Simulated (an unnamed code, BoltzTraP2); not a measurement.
# Carriers in MnO2, part 2 of 4

Wanted: the gap, valleys, effective masses and constant-relaxation-time transport of MnO2.

unnamed code; DFT LDA+U, scalar-relativistic, plane waves, PAW.

So far, gap on the ground-state mesh (eV): step 2 (a first look on a coarse mesh) 1.85.

**3. Relaxing the structure**

Band edges move by tens of meV for each per cent of volume, so cell and ions are relaxed before anything is read from the bands.

Contents of input.yaml:

```yaml
crystal:
  lattice:
    - [2.856578, 0.0, 0.0]
    - [-1.428289, 2.473869, 0.0]
    - [0.0, 0.0, 4.601374]
  atoms:
    - { symbol: Mn, position: [0.0, 0.0, 0.5], spin: 3.01 }
    - { symbol: O, position: [0.666667, 0.333333, 0.293707] }
    - { symbol: O, position: [0.333333, 0.666667, 0.706293] }
kpoints:
  mp_grid: { grid: [12, 12, 6] }
hamiltonian:
  xc: lda
  hubbard: { sites: [{ species: Mn, l: d, u_eff: 3.9 }] }
scf:
  occupations: { method: gaussian, width: 0.02 }
output:
  forces: true
  stress: true
  eigenvalues: true
  populations: true
magnetization:
  spin_polarized: true
relax:
  adjacent_minimum: "off"
  f_tol: 0.005
  max_steps: 80
  cell: { stress_tol: 0.05 }
```

Run with:

```
dft run input.yaml --threads 2 --pin off --max-ram 5120MiB --backend cpu --events-out ev --progress --plain --runs-dir out
```

Numbers of over 12 decimals in the logs are rounded to 6 here.

The program printed:

```text
[...]
Crystal: 3 atoms, lattice volume = 32.517 Å³
Basis set: ecut = 420 eV, 615 PW (Γ)
Bands: 20, of which v1, the nominal top of the filled ones, is band 14 counted from 1 (13 counted from 0)
Symmetry: 12 space group operations
[...]
k-points: 100 of 864
[...]
Starting moments: Σ|m| = 3.01 μB on 1 of 3 sites
[...]
SCF iter   1: F=—  HF=-4950.686761 eV  |F-HF|=—  |Δ(HF+E_count)|=         —  Δρ=1.52e-1 (↑1.52e-1 ↓1.20e-1)  dr2=2.61e1  dr2_m=1.86e-1  M=2.774 μB ∫|m|=2.906 μB  β_m=1.00  ethr=3.10e-3  ⟨swp⟩=5.6  Hψ=17367  notcnv=0
[...]
SCF iter   4: F=—  HF=-4948.672231 eV  |F-HF|=—  |Δ(HF+E_count)|=   1.04e-1  Δρ=9.52e-3 (↑8.03e-3 ↓9.52e-3)  dr2=2.43e-2  dr2_m=3.22e-3  M=3.000 μB ∫|m|=3.484 μB  β_m=0.30  ethr=1.96e-3  ⟨swp⟩=2.8  Hψ=6651  notcnv=0  defer=387
[...]
spin-set hold released at iteration 4 (site moments contracting): the magnetisation degrees of freedom join the quasi-Newton model from the next iteration; the mixer history was flushed
SCF iter   5: F=—  HF=-4948.762179 eV  |F-HF|=—  |Δ(HF+E_count)|=   8.99e-2  Δρ=7.15e-3 (↑5.49e-3 ↓7.15e-3)  dr2=1.80e-2  dr2_m=1.24e-3  M=3.000 μB ∫|m|=3.475 μB  β_m=0.65  ethr=8.99e-5  ⟨swp⟩=2.3  Hψ=5941  notcnv=0  defer=387
[...]
SCF iter  16: F=-4948.864507 eV  HF=-4948.864507 eV  |F-HF|=5.46e-12  |Δ(HF+E_count)|=  1.68e-10  Δρ=1.82e-7 (↑1.82e-7 ↓1.27e-7)  dr2=1.65e-12  dr2_m=5.76e-12  M=3.000 μB ∫|m|=3.403 μB  ethr=2.49e-12  ⟨swp⟩=1.1  Hψ=10669  notcnv=0
SCF 1 converged in 16 iterations: F = -4948.864507 eV  dr2 = 1.65e-12
[...]
relax step   1: F+E_penalty+E_count = -4948.86450709 eV  Δ(F+E_penalty+E_count) = +0.000e0 eV  max|allowed force component| = 3.026e-1 eV/Å  Δτ_max = 0.0000 Å  P = -3.463 GPa  Ω = 32.517 Å³  (16 SCF iters, dr2 threshold 1.00e-7 eV, accepted)
Crystal: 3 atoms, lattice volume = 31.735 Å³
[...]
Starting moments: Σ|m| = 3.01 μB on 1 of 3 sites; this step starts from the density that it was given
[...]
iter 1 solved again at ethr=7.45e-6 eV; its pass at ethr=3.10e-3 eV (dr2=2.01e-3 eV) is discarded
[...]
SCF iter   7: F=-4948.877733 eV  HF=-4948.877733 eV  |F-HF|=2.16e-8  |Δ(HF+E_count)|=   1.86e-7  Δρ=1.25e-5 (↑9.25e-6 ↓1.25e-5)  dr2=3.34e-8  dr2_m=2.20e-8  M=3.000 μB ∫|m|=3.385 μB  ethr=1.11e-9  ⟨swp⟩=3.0  Hψ=13687  notcnv=0
SCF 2 converged in 7 iterations: F = -4948.877733 eV  dr2 = 3.34e-8
relax step   2: F+E_penalty+E_count = -4948.87773325 eV  Δ(F+E_penalty+E_count) = -1.323e-2 eV  max|allowed force component| = 1.436e-1 eV/Å  Δτ_max = 0.0136 Å  P = -1.650 GPa  Ω = 31.735 Å³  energy of the carried Pulay correction = +5.191e-3 eV  (7 SCF iters, dr2 threshold 3.00e-7 eV, accepted)
Crystal: 3 atoms, lattice volume = 31.091 Å³
[...]
SCF iter   7: F=-4948.883982 eV  HF=-4948.883982 eV  |F-HF|=7.39e-9  |Δ(HF+E_count)|=   1.01e-7  Δρ=1.02e-5 (↑5.94e-6 ↓1.02e-5)  dr2=1.56e-8  dr2_m=1.33e-8  M=3.000 μB ∫|m|=3.368 μB  ethr=8.76e-10  ⟨swp⟩=3.0  Hψ=13344  notcnv=0
SCF 3 converged in 7 iterations: F = -4948.883982 eV  dr2 = 1.56e-8
relax step   3: F+E_penalty+E_count = -4948.88398185 eV  Δ(F+E_penalty+E_count) = -6.249e-3 eV  max|allowed force component| = 5.155e-4 eV/Å  Δτ_max = 0.0109 Å  P = +0.091 GPa  Ω = 31.091 Å³  energy of the carried Pulay correction = +9.566e-3 eV  (7 SCF iters, dr2 threshold 3.00e-7 eV, accepted)
[... from here on, the SCF cycles and remarks between the steps are left out ...]
relax step   4: F+E_penalty+E_count = -4948.88310548 eV  Δ(F+E_penalty+E_count) = +8.764e-4 eV  max|allowed force component| = 2.297e-3 eV/Å  Δτ_max = 0.0040 Å  P = -0.045 GPa  Ω = 31.229 Å³  energy of the carried Pulay correction = +8.626e-3 eV  (5 SCF iters, dr2 threshold 5.72e-8 eV, accepted)
relax step   5: F+E_penalty+E_count = -4948.88314078 eV  Δ(F+E_penalty+E_count) = -3.530e-5 eV  max|allowed force component| = 3.566e-4 eV/Å  Δτ_max = 0.0000 Å  P = -0.008 GPa  Ω = 31.224 Å³  energy of the carried Pulay correction = +8.661e-3 eV  (5 SCF iters, dr2 threshold 7.69e-9 eV, accepted)
relax step   6: F+E_penalty+E_count = -4948.87641869 eV  Δ(F+E_penalty+E_count) = +6.722e-3 eV  max|allowed force component| = 3.737e-4 eV/Å  Δτ_max = 0.0000 Å  P = -0.375 GPa  Ω = 31.224 Å³  stress off target by 5.30e-1 GPa  SCF on the basis re-selected at this cell (its energy is not comparable with the rows above)  (7 SCF iters)
relax step   7: F+E_penalty+E_count = -4948.88009840 eV  Δ(F+E_penalty+E_count) = -3.680e-3 eV  max|allowed force component| = 2.723e-3 eV/Å  Δτ_max = 0.0132 Å  P = -0.046 GPa  Ω = 30.790 Å³  energy of the carried Pulay correction = +3.044e-3 eV  (6 SCF iters, dr2 threshold 3.00e-7 eV, accepted)
relax step   8: F+E_penalty+E_count = -4948.87988671 eV  Δ(F+E_penalty+E_count) = +2.117e-4 eV  max|allowed force component| = 4.744e-4 eV/Å  Δτ_max = 0.0012 Å  P = -0.006 GPa  Ω = 30.822 Å³  energy of the carried Pulay correction = +2.819e-3 eV  (5 SCF iters, dr2 threshold 1.98e-8 eV, accepted)
relax step   9: F+E_penalty+E_count = -4948.87720695 eV  Δ(F+E_penalty+E_count) = +2.680e-3 eV  max|allowed force component| = 4.263e-4 eV/Å  Δτ_max = 0.0000 Å  P = -0.087 GPa  Ω = 30.822 Å³  stress off target by 1.68e-1 GPa  SCF on the basis re-selected at this cell (its energy is not comparable with the rows above)  (7 SCF iters)
relax step  10: F+E_penalty+E_count = -4948.87814433 eV  Δ(F+E_penalty+E_count) = -9.374e-4 eV  max|allowed force component| = 1.492e-5 eV/Å  Δτ_max = 0.0037 Å  P = +0.006 GPa  Ω = 30.701 Å³  energy of the carried Pulay correction = +8.756e-4 eV  (5 SCF iters, dr2 threshold 7.02e-8 eV, accepted)
[...]
SCF iter   7: F=-4948.877224 eV  HF=-4948.877224 eV  |F-HF|=9.09e-13  |Δ(HF+E_count)|=  4.55e-12  Δρ=1.08e-7 (↑9.26e-8 ↓1.08e-7)  dr2=2.57e-12  dr2_m=1.89e-12  M=3.000 μB ∫|m|=3.367 μB  ethr=1.00e-12  ⟨swp⟩=4.1  Hψ=16678  notcnv=0
SCF 11 converged in 7 iterations: F = -4948.877224 eV  dr2 = 2.57e-12
relax step  11: F+E_penalty+E_count = -4948.87722356 eV  Δ(F+E_penalty+E_count) = +9.208e-4 eV  max|allowed force component| = 3.848e-5 eV/Å  Δτ_max = 0.0000 Å  P = -0.010 GPa  Ω = 30.701 Å³  stress off target by 4.43e-2 GPa  SCF on the basis re-selected at this cell (its energy is not comparable with the rows above)  (7 SCF iters)
[...]
SCF converged after 7 iterations
Magnetization: 3.0000 μB (15.0000 up, 12.0000 down)
Absolute magnetization: 3.3686 μB (∫|ρ↑−ρ↓|, with the PAW one-centre terms)
[...]
Per-site moments (μB) at R_I (Å): [(2.712843, 0.780574), (-0.074397, 0.780574), (-0.074397, 0.780574)]
Free energy (F): -4948.877224 eV
[...]
Internal energy: -4948.877224 eV  (E = F + TS)
E sigma→0 (E₀):  -4948.877224 eV
Fermi energy:    8.891773 eV
[...]
--- Forces (eV/Å), atoms counted from 1 ---
  atom   1  Mn     0.00000000    -0.00000000     0.00000000
  atom   2  O      0.00000000    -0.00000000    -0.00003848
  atom   3  O     -0.00000000     0.00000000     0.00003848
  max |Σ_I F_I| component: 6.78e-21 eV/Å
--- Stress (GPa, compression-positive) ---
        0.006991       0.000000       0.000000
        0.000000       0.006991      -0.000000
        0.000000      -0.000000      -0.044339
  P = ⅓ Tr σ = -0.0101 GPa (-0.101 kbar)
--- Band table (eV; the first three rows and the last of 200) ---
  k-point 0 ↑: bands = [... 10 lower, 4.3058, 7.2091, 7.2216, 7.2216, 7.7174, 11.2091, 11.2091, 15.7508, ... 2 higher]
  k-point 1 ↑: bands = [... 10 lower, 4.3026, 6.8704, 7.2021, 7.2021, 7.7853, 11.2322, 11.2322, 16.1323, ... 2 higher]
  k-point 2 ↑: bands = [... 10 lower, 4.2962, 6.2588, 7.1631, 7.1631, 7.8304, 11.2782, 11.2782, 17.0501, ... 2 higher]
  k-point 99 ↓: bands = [... 10 lower, 5.9885, 5.9885, 10.8831, 11.4149, 11.4149, 12.7745, 12.7745, 20.9155, ... 2 higher]
Occupation matrices written to <dir>
--- Relaxed structure (8 steps of the walk, 8 accepted, 3 SCFs on fresh bases) ---
  F+E_penalty+E_count = -4948.87722356 eV   max|allowed force component| = 3.848e-5 eV/Å   (the final SCF, on the basis selected at the relaxed cell)
  cell:  # Å, volume = 30.7009 Å³
    - [2.849707, 0, -1.1353033796573388e-17]
    - [-1.424853, 2.467918, 5.676516898286695e-18]
    - [-1.8287459945533005e-17, 0, 4.365364]
  atoms:
    - { symbol: Mn, position: [0, 0, 0.5] }
    - { symbol: O, position: [0.666667, 0.333333, 0.285859] }
    - { symbol: O, position: [0.333333, 0.666667, 0.714141] }
--- Löwdin populations: 3 sites ---
  site symbol       q [e]    m [muB]
     0     Mn     13.6106     3.1094
     1      O      6.6335    -0.0664
     2      O      6.6335    -0.0664
  spilling = 0.004529 (of n_electrons = 27.000000)
```

Run time: 48 s. Hardware: 2 threads of Arm Neoverse V2, shared host; peak memory 0.42 GiB.

The steps of the relaxation:

| step | energy less that of the first step (eV) | largest force component (eV/Å) | pressure (GPa) | volume (Å³) |
| --- | --- | --- | --- | --- |
| 1 | 0.0000 | 0.3026 | -3.46 | 32.52 |
| 2 | -0.0132 | 0.1436 | -1.65 | 31.74 |
| 3 | -0.0195 | 0.0005 | 0.09 | 31.09 |
| 4 | -0.0186 | 0.0023 | -0.04 | 31.23 |
| 5 | -0.0186 | 0.0004 | -0.01 | 31.22 |
| 6* | -0.0119 | 0.0004 | -0.38 | 31.22 |
| 7 | -0.0156 | 0.0027 | -0.05 | 30.79 |
| 8 | -0.0154 | 0.0005 | -0.01 | 30.82 |
| 9* | -0.0127 | 0.0004 | -0.09 | 30.82 |
| 10 | -0.0136 | 0.0000 | 0.01 | 30.70 |
| 11* | -0.0127 | 0.0000 | -0.01 | 30.70 |

Relaxation steps marked * repeat the geometry before them on a plane-wave basis chosen anew for their cell, so energy and pressure can jump there.

The run keeps the 12 symmetry operations that it works with, so distortions that break them were not tested.

| conventional cell, symmetrised | before | after | change |
| --- | --- | --- | --- |
| a (Å) | 2.857 | 2.850 | -0.2 % |
| b (Å) | 2.857 | 2.850 | -0.2 % |
| c (Å) | 4.601 | 4.365 | -5.1 % |
| volume (Å³/atom) | 10.84 | 10.23 | -5.6 % |

The atoms that moved most (Å, as changes of fractional coordinates times the final cell):

| atom | dx | dy | dz | length |
| --- | --- | --- | --- | --- |
| O2 | 0.000 | 0.000 | -0.034 | 0.034 |
| O3 | 0.000 | 0.000 | 0.034 | 0.034 |

The relaxed structure:

```cif
data_structure
_symmetry_space_group_name_H-M 'P 1'
_symmetry_Int_Tables_number 1
_cell_length_a 2.8497
_cell_length_b 2.8497
_cell_length_c 4.3654
_cell_angle_alpha 90.000
_cell_angle_beta 90.000
_cell_angle_gamma 120.000
_cell_volume 30.70
loop_
_atom_site_label
_atom_site_type_symbol
_atom_site_fract_x
_atom_site_fract_y
_atom_site_fract_z
_atom_site_occupancy
Mn1 Mn 0.00000 0.00000 0.50000 1
O2 O 0.66667 0.33333 0.28586 1
O3 O 0.33333 0.66667 0.71414 1
```

Numbers from this step:

* free energy: -4948.8772 eV
* magnetization: 3.000 μB
* absolute magnetization: 3.369 μB
* site moments: 2.713, -0.07440, -0.07440 μB
* pressure: -0.01012 GPa
* energy per atom: -1649.6257 eV
* volume per atom: 10.23 Å³
* gap by spin: 1.741, 2.652 eV
* VBM k: 0.08333, 0.08333, -0.5
* CBM k: 0, 0.3333, 0.3333
* gap on the ground-state mesh: 1.741 eV
* direct gap on the ground-state mesh: 1.933 eV

The relaxation ends with a largest force component of 3.8e-5 eV/Å and a pressure of -0.01 GPa.

**4. Tight relaxation**

The runs that follow take small differences, which need a base closer to rest than an ordinary relaxation gives.

input.yaml, the sections that differ from step 3:

```yaml
crystal:
  lattice:
    - [2.8497066116, 0.0, 0.0]
    - [-1.4248533058, 2.467918319, 0.0]
    - [0.0, 0.0, 4.3653641271]
  atoms:
    - { symbol: Mn, position: [0.0, 0.0, 0.5], spin: 2.98 }
    - { symbol: O, position: [0.6666666667, 0.3333333333, 0.2858591927] }
    - { symbol: O, position: [0.3333333333, 0.6666666667, 0.7141408073] }
relax:
  adjacent_minimum: "off"
  f_tol: 0.001
  max_steps: 60
  cell: { stress_tol: 0.01 }
# kpoints, hamiltonian, scf, output, magnetization: as in step 3
```

The program printed:

```text
[...]
Crystal: 3 atoms, lattice volume = 30.701 Å³
Basis set: ecut = 420 eV, 603 PW (Γ)
Bands: 19, of which v1, the nominal top of the filled ones, is band 14 counted from 1 (13 counted from 0)
Symmetry: 12 space group operations
[...]
k-points: 100 of 864
[...]
Starting moments: Σ|m| = 2.98 μB on 1 of 3 sites
[...]
- [-5.469183225731399e-19, 0, 4.360179]
  atoms:
    - { symbol: Mn, position: [0, 0, 0.5] }
    - { symbol: O, position: [0.666667, 0.333333, 0.285632] }
    - { symbol: O, position: [0.333333, 0.666667, 0.714368] }
--- Löwdin populations: 3 sites ---
  site symbol       q [e]    m [muB]
     0     Mn     13.6107     3.1097
     1      O      6.6335    -0.0665
     2      O      6.6335    -0.0665
  spilling = 0.004529 (of n_electrons = 27.000000)
[key lines of the parts left out:]
SCF converged after 9 iterations
Magnetization: 3.0000 μB (15.0000 up, 12.0000 down)
Free energy (F): -4948.877287 eV
Fermi energy:    8.909890 eV
P = ⅓ Tr σ = -0.0038 GPa (-0.038 kbar)
```

Wall time 26 s (2 threads); peak memory 0.42 GiB.

Step by step:

| step | energy less that of the first step (eV) | largest force component (eV/Å) | pressure (GPa) | volume (Å³) |
| --- | --- | --- | --- | --- |
| 1 | 0.0000 | 0.0001 | -0.01 | 30.70 |
| 2 | -0.0002 | 0.0003 | 0.01 | 30.68 |
| 3 | -0.0002 | 0.0001 | 0.00 | 30.68 |
| 4* | -0.0001 | 0.0001 | -0.01 | 30.68 |
| 5 | -0.0002 | 0.0001 | 0.00 | 30.67 |
| 6* | -0.0001 | 0.0001 | 0.00 | 30.67 |

Relaxation steps marked * repeat the geometry before them on a plane-wave basis chosen anew for their cell, so energy and pressure can jump there.

The run keeps the 12 symmetry operations that it works with, so distortions that break them were not tested.

| conventional cell, symmetrised | before | after | change |
| --- | --- | --- | --- |
| a (Å) | 2.850 | 2.850 | +0.0 % |
| b (Å) | 2.850 | 2.850 | +0.0 % |
| c (Å) | 4.365 | 4.360 | -0.1 % |
| volume (Å³/atom) | 10.23 | 10.22 | -0.1 % |

The relaxed structure:

```cif
data_structure
_symmetry_space_group_name_H-M 'P 1'
_symmetry_Int_Tables_number 1
_cell_length_a 2.8499
_cell_length_b 2.8499
_cell_length_c 4.3602
_cell_angle_alpha 90.000
_cell_angle_beta 90.000
_cell_angle_gamma 120.000
_cell_volume 30.67
loop_
_atom_site_label
_atom_site_type_symbol
_atom_site_fract_x
_atom_site_fract_y
_atom_site_fract_z
_atom_site_occupancy
Mn1 Mn 0.00000 0.00000 0.50000 1
O2 O 0.66667 0.33333 0.28563 1
O3 O 0.33333 0.66667 0.71437 1
```

Numbers from this step:

```
free energy                         : -4948.8773 eV
site moments                        : 2.713, -0.07449, -0.07449 μB
pressure                            : -0.003823 GPa
energy per atom                     : -1649.6258 eV
volume per atom                     : 10.22 Å³
gap by spin                         : 1.737, 2.648 eV
gap on the ground-state mesh        : 1.737 eV
direct gap on the ground-state mesh : 1.930 eV
```

The value for the gap on the ground-state mesh stays at 1.74 eV, as in step 3 (changed since: other starting moments and other force threshold).

**5. Bands over the whole zone**

Transport needs the bands over the whole zone. They are solved at fixed density on 18×18×10 points, with empty bands.

Contents of input.yaml:

```yaml
crystal:
  lattice:
    - [2.8498756713, 0.0, 0.0]
    - [-1.4249378357, 2.468064729, 0.0]
    - [0.0, 0.0, 4.3601789482]
  atoms:
    - { symbol: Mn, position: [0.0, 0.0, 0.5], spin: 2.98 }
    - { symbol: O, position: [0.6666666667, 0.3333333333, 0.2856320059] }
    - { symbol: O, position: [0.3333333333, 0.6666666667, 0.7143679941] }
kpoints:
  mp_grid: { grid: [12, 12, 6] }
  band_path:
    path:
      - [[0.0, 0.0, 0.0], [0.5, 0.0, 0.0], [0.33333333, 0.33333333, 0.0], [0.0, 0.0, 0.0], [0.0, 0.0, 0.5], [0.5, 0.0, 0.5], [0.33333333, 0.33333333, 0.5], [0.0, 0.0, 0.5]]
      - [[0.5, 0.0, 0.5], [0.5, 0.0, 0.0]]
      - [[0.33333333, 0.33333333, 0.5], [0.33333333, 0.33333333, 0.0]]
    npoints: 8
hamiltonian:
  xc: lda
  hubbard: { sites: [{ species: Mn, l: d, u_eff: 3.9 }] }
scf:
  occupations: { method: gaussian, width: 0.01 }
  n_extra_bands: 9
output:
  eigenvalues: true
  populations: true
  boltztrap: { nscf_kmesh: [18, 18, 10] }
magnetization:
  spin_polarized: true
checkpoint:
  read: start.run
  write: ck
  compress: false
  write_wavefunctions: false
  write_every: 100000
```

The program printed:

```text
[...]
Crystal: 3 atoms, lattice volume = 30.668 Å³
Basis set: ecut = 420 eV, 591 PW (Γ)
Bands: 23, of which v1, the nominal top of the filled ones, is band 14 counted from 1 (13 counted from 0)
Symmetry: 12 space group operations
[...]
k-points: 100 of 864
[...]
Stability of the state it starts from, as read at its close in the collinear treatment: not read negative (Ritz values of 1 − χ₀K, real part plus size of imaginary part, from 0.53 to 1.4, by its mixing steps under the symmetry group of the SCF that read it); its run was given moments
[...]
SCF iter   2: F=-4948.877287 eV  HF=-4948.877287 eV  |F-HF|=4.27e-11  |Δ(HF+E_count)|=   1.58e-8  Δρ=2.44e-7 (↑2.05e-7 ↓2.44e-7)  dr2=4.97e-11  dr2_m=1.95e-13  M=3.000 μB ∫|m|=3.367 μB  ethr=1.00e-12  ⟨swp⟩=5.0  Hψ=14258  notcnv=0
SCF 1 converged in 2 iterations: F = -4948.877287 eV  dr2 = 4.97e-11
[...]
NSCF: frozen V_eff on 75 k-points
[...]
SCF converged after 2 iterations
Magnetization: 3.0000 μB (15.0000 up, 12.0000 down)
Absolute magnetization: 3.3689 μB (∫|ρ↑−ρ↓|, with the PAW one-centre terms)
[...]
Per-site moments (μB) at R_I (Å): [(2.712992, 0.780584), (-0.074489, 0.780584), (-0.074489, 0.780584)]
Free energy (F): -4948.877287 eV
[...]
Internal energy: -4948.877287 eV  (E = F + TS)
E sigma→0 (E₀):  -4948.877287 eV
Fermi energy:    8.909886 eV
[...]
--- Band table (eV; the first three rows and the last of 200) ---
  k-point 0 ↑: bands = [... 10 lower, 4.3237, 7.2262, 7.2404, 7.2404, 7.7422, 11.2263, 11.2263, 15.7729, ... 5 higher]
  k-point 1 ↑: bands = [... 10 lower, 4.3204, 6.8880, 7.2199, 7.2199, 7.8068, 11.2496, 11.2496, 16.1552, ... 5 higher]
  k-point 2 ↑: bands = [... 10 lower, 4.3140, 6.2745, 7.1804, 7.1804, 7.8505, 11.2962, 11.2962, 17.0740, ... 5 higher]
  k-point 99 ↓: bands = [... 10 lower, 6.0081, 6.0081, 10.9015, 11.4329, 11.4329, 12.7931, 12.7931, 20.9324, ... 5 higher]
Occupation matrices written to <dir>
--- Löwdin populations: 3 sites ---
  site symbol       q [e]    m [muB]
     0     Mn     13.6107     3.1097
     1      O      6.6335    -0.0665
     2      O      6.6335    -0.0665
  spilling = 0.004529 (of n_electrons = 27.000000)
```

It took 12 s on 2 threads; peak memory 0.49 GiB; 23 s of CPU time.

Electronic bands along the path, in eV, zero at the Fermi level of the run; # counts the bands kept:

| point | up #5 | up #6 | up #7 | up #8 | down #3 | down #5 | down #6 | down #7 |
| --- | --- | --- | --- | --- | --- | --- | --- | --- |
| Γ | -1.67 | -1.17 | 2.32 | 2.32 | -1.75 | -1.23 | 1.54 | 1.54 |
| halfway | -1.83 | -1.10 | 1.29 | 2.13 | -4.12 | -1.32 | 1.85 | 2.28 |
| M | -2.83 | -2.20 | 1.51 | 2.25 | -3.40 | -2.84 | 1.73 | 2.24 |
| halfway | -2.45 | -1.72 | 1.41 | 1.68 | -3.81 | -2.78 | 1.91 | 2.27 |
| K | -1.90 | -1.90 | 1.25 | 1.25 | -3.21 | -2.97 | 1.87 | 2.51 |
| halfway | -2.02 | -0.92 | 1.53 | 1.62 | -4.22 | -1.43 | 2.11 | 2.33 |
| Γ | -1.67 | -1.17 | 2.32 | 2.32 | -1.75 | -1.23 | 1.54 | 1.54 |
| halfway | -1.71 | -1.07 | 2.36 | 2.36 | -1.99 | -1.79 | 1.53 | 1.53 |
| A | -1.75 | -1.05 | 2.41 | 2.41 | -3.01 | -1.83 | 1.52 | 1.52 |
| halfway | -1.67 | -1.26 | 1.05 | 2.08 | -3.31 | -1.75 | 1.80 | 2.29 |
| L | -2.54 | -1.89 | 1.55 | 2.10 | -3.20 | -1.89 | 1.74 | 2.23 |
| halfway | -2.12 | -2.04 | 1.65 | 1.81 | -4.07 | -2.23 | 1.95 | 2.33 |
| H | -2.21 | -2.21 | 1.70 | 1.70 | -3.45 | -2.90 | 1.99 | 2.52 |
| halfway | -1.54 | -1.46 | 1.09 | 1.84 | -3.26 | -1.66 | 2.16 | 2.20 |
| A | -1.75 | -1.05 | 2.41 | 2.41 | -3.01 | -1.83 | 1.52 | 1.52 |
| jump to L | -2.54 | -1.89 | 1.55 | 2.10 | -3.20 | -1.89 | 1.74 | 2.23 |
| halfway | -2.65 | -2.08 | 1.54 | 2.17 | -3.33 | -2.30 | 1.74 | 2.23 |
| M | -2.83 | -2.20 | 1.51 | 2.25 | -3.40 | -2.84 | 1.73 | 2.24 |
| jump to H | -2.21 | -2.21 | 1.70 | 1.70 | -3.45 | -2.90 | 1.99 | 2.52 |
| halfway | -2.06 | -2.06 | 1.48 | 1.48 | -3.19 | -3.05 | 1.93 | 2.52 |
| K | -1.90 | -1.90 | 1.25 | 1.25 | -3.21 | -2.97 | 1.87 | 2.51 |

No band crosses the Fermi level on this path.

(Continued in part 3 of 4.)

[Launcher and loader lines and one remark on files are left out of these logs.]

[Logs are printed without paths, hosts, clocks, repeated set-up lines and the standing remarks that a program may print on its own settings, such as how far it seeks lower states.]

[Hosts, paths, dates, database ids (printed as entryN), source tags and the programs' standing remarks are cut or masked in the printed files.]
